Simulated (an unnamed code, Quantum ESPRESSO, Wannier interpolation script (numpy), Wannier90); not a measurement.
# Berry curvature and Hall response of FeB, part 4 of 4

Wanted: a Wannier model of FeB with spin–orbit coupling, checked against the run, and its Hall response.

Quantum ESPRESSO and Wannier90; PBE, plane waves, spinors with spin–orbit coupling; Wannier interpolation.

So far. Step 9 (Berry-phase sums): On the meshes from coarse to fine the spin Hall component z:xy at 300 K reads -88, -60 and -53 (hbar/e) S/cm. The last step changes it by about 13 %, so the sum is not converged.

### 10. Spin Hall conductivity by postw90

Level of this step: PBE plane-wave DFT on spinors with spin-orbit coupling, PseudoDojo norm-conserving fully relativistic potentials; Wannier interpolation, rigid bands, intrinsic parts; majority spin along the axis (Wannier90).

postw90 gives one component by its own formula, as a check of size and sign.

The input, w.win:

```
(the same file with)
berry = true
berry_task = shc
shc_method = qiao
berry_kmesh = 15 15 15
shc_alpha = 1
shc_beta = 2
shc_gamma = 3
kubo_adpt_smr = false
kubo_smr_fixed_en_width = 0.1
fermi_energy_min = 17.4560
fermi_energy_max = 19.4560
fermi_energy_step = 0.1
```

The run is started by

```sh
$ OMP_NUM_THREADS=1 mpirun -n 4 postw90.x w > shc.out
```

The log of the run:

```text
[excerpt: banners, tables of k-points and intermediate centres left out]
                                    SYSTEM
                                    ------
                              Lattice Vectors (Ang)
                    a_1     1.452451  -3.791895   0.000000
                    a_2     1.452451   3.791895   0.000000
                    a_3     0.000000   0.000000   2.920771
                   Unit Cell Volume:      32.17254  (Ang^3)
                        Reciprocal-Space Vectors (Ang^-1)
                    b_1     2.162959  -0.828502   0.000000
                    b_2     2.162959   0.828502  -0.000000
                    b_3    -0.000000   0.000000   2.151208
 *----------------------------------------------------------------------------*
 |   Site       Fractional Coordinate          Cartesian Coordinate (Ang)     |
 +----------------------------------------------------------------------------+
 | fe   1   0.85423   0.14577   0.75000   |    1.45245  -2.68641   2.19058    |
 | fe   2   0.14577   0.85423   0.25000   |    1.45245   2.68641   0.73019    |
 | b    1   0.56661   0.43339   0.75000   |    1.45245  -0.50515   2.19058    |
 | b    2   0.43339   0.56661   0.25000   |    1.45245   0.50515   0.73019    |
 *----------------------------------------------------------------------------*
 *-------------------------------- POSTW90 -----------------------------------*
 |  Number of Wannier Functions               :                52             |
 |  Number of electrons per state             :                 1             |
 |  Scissor shift applied to conduction bands :             0.000             |
 |  Number of valence bands                   :       not defined             |
 |  Fermi energy     :      21 steps from   17.456 to   19.456 eV             |
[... cut ...]
 +----------------------------------------------------------------------------+
 | Completeness relation is fully satisfied [Eq. (B1), PRB 56, 12847 (1997)]  |
 +----------------------------------------------------------------------------+
 |                  b_k Vectors (Ang^-1) and Weights (Ang^2)                  |
 |                  ----------------------------------------                  |
 |            No.         b_k(x)      b_k(y)      b_k(z)        w_b           |
 |            ---        --------------------------------     --------        |
 +----------------------------------------------------------------------------+
 |                           b_k Directions (Ang^-1)                          |
 |                           -----------------------                          |
 |            No.           x           y           z                         |
 |            ---        --------------------------------                     |
 +----------------------------------------------------------------------------+
 Reading restart information from file w.chk :
 written on   at 20:46:58 ... done
 Reading overlaps from w.mmn in get_AA_R
 Reading spin matrices from w.spn in get_SS_R : Created
 Reading spin matrices from w.spn in get_SHC_R : Created
 Reading overlaps from w.mmn in get_SHC_R
 Properties calculated in module  b e r r y
   * Spin Hall Conductivity
     Qiao's SHC (Phys.Rev.B 98.214402)
     Fermi energy scan
 Calculation started
 Interpolation grid: 15 15 15
 Using fixed smearing
       fixed smearing width    0.100 eV
 Output data files related to Spin Hall conductivity:
   * w-shc-fermiscan.dat
 All done: postw90 exiting
```

T = 0 K, mesh [15, 15, 15]. The spin Hall conductivity, z:xy by shift of the Fermi energy, zero at the Fermi energy typed for the model:

```csv
shift of the Fermi energy (eV),"spin Hall conductivity, z:xy ((hbar/e) S/cm)"
-1.000,-137
-0.900,-51.1
-0.800,27
-0.700,-18.6
-0.600,-38.9
-0.500,-7.9
-0.400,1.7
-0.300,4.8
-0.200,-36.8
-0.100,-26.4
0.000,-45.8
0.100,4.4
0.200,126
0.300,10.5
0.400,51.9
0.500,32.9
0.600,62.2
0.700,62.6
0.800,47.3
0.900,91.7
1.000,125
```

The scan is centred on the Fermi energy typed for the model. At zero temperature and on this coarse mesh it is a rough check: at zero shift it gives -45.8, and the dense sum at 300 K gave -52.9 for this component. The two also damp close pairs of states differently (0.1 and 0.02 eV), which matters where spin–orbit splittings are that small.

### 11. What came out

- state: ferromagnetic
- anomalous Hall conductivity at 300 K (yz, zx, xy): 0, 0, -325 S/cm
- anomalous Nernst conductivity at 300 K: 0, 0, 0.26 A/(m K), in doubt
- spin Hall conductivity z:xy (spin:current,field) at 300 K: -53 (hbar/e) S/cm
- Wannier functions: 52, miss along the path 7.9 meV r.m.s. near the Fermi energy

What this shows: At 300 K the intrinsic Hall conductivity along the spin axis is -325 S/cm (in doubt, see below). The spin Hall conductivity z:xy is -53 (hbar/e) S/cm (in doubt, see below). In doubt: the Hall value (not converged in the mesh), the Nernst value (not converged in the mesh) and the spin Hall value (not converged in the mesh; on the coarsest mesh the averaging over the point group removed a part that isn't small against it). A shift of the Fermi energy by ±0.1 eV moves the largest component between -424 and -308 S/cm. The curvature on the map reaches about 4.1 Å². The search found 4 touching points with a Chern number within 0.2 eV of the Fermi energy; their charges sum to -4, so the list is not whole. In the results only the spin Hall component with the spin along the moments is given; where spin–orbit splittings are small, it also hangs on the damping of close pairs (0.02 eV here). Only the intrinsic part is computed; wherever there are carriers, scattering adds side-jump and skew parts of either sign. The typed magnetic state was kept; it was not shown to be the lowest, and a real sample may order otherwise. The cell comes from a database of computed structures and need not be a phase that has been made.

[Logs and program files are shortened in this print: banners, set-up blocks, solver, clock and traceback lines can be left out without a mark of their own.]

[Logs are printed without paths, hosts, clocks, repeated set-up lines and the standing remarks that a program may print on its own settings, such as how far it seeks lower states.]

[Hosts, paths, dates, database ids (printed as entryN), source tags and the programs' standing remarks are cut or masked in the printed files.]

[Where a cell is said to come from a database of computed structures, the database is the Materials Project.]

[Lattice constants of own cells that a recipe calls measured were typed without a cited source.]

[This study's Quantum ESPRESSO runs used version 7.5.]
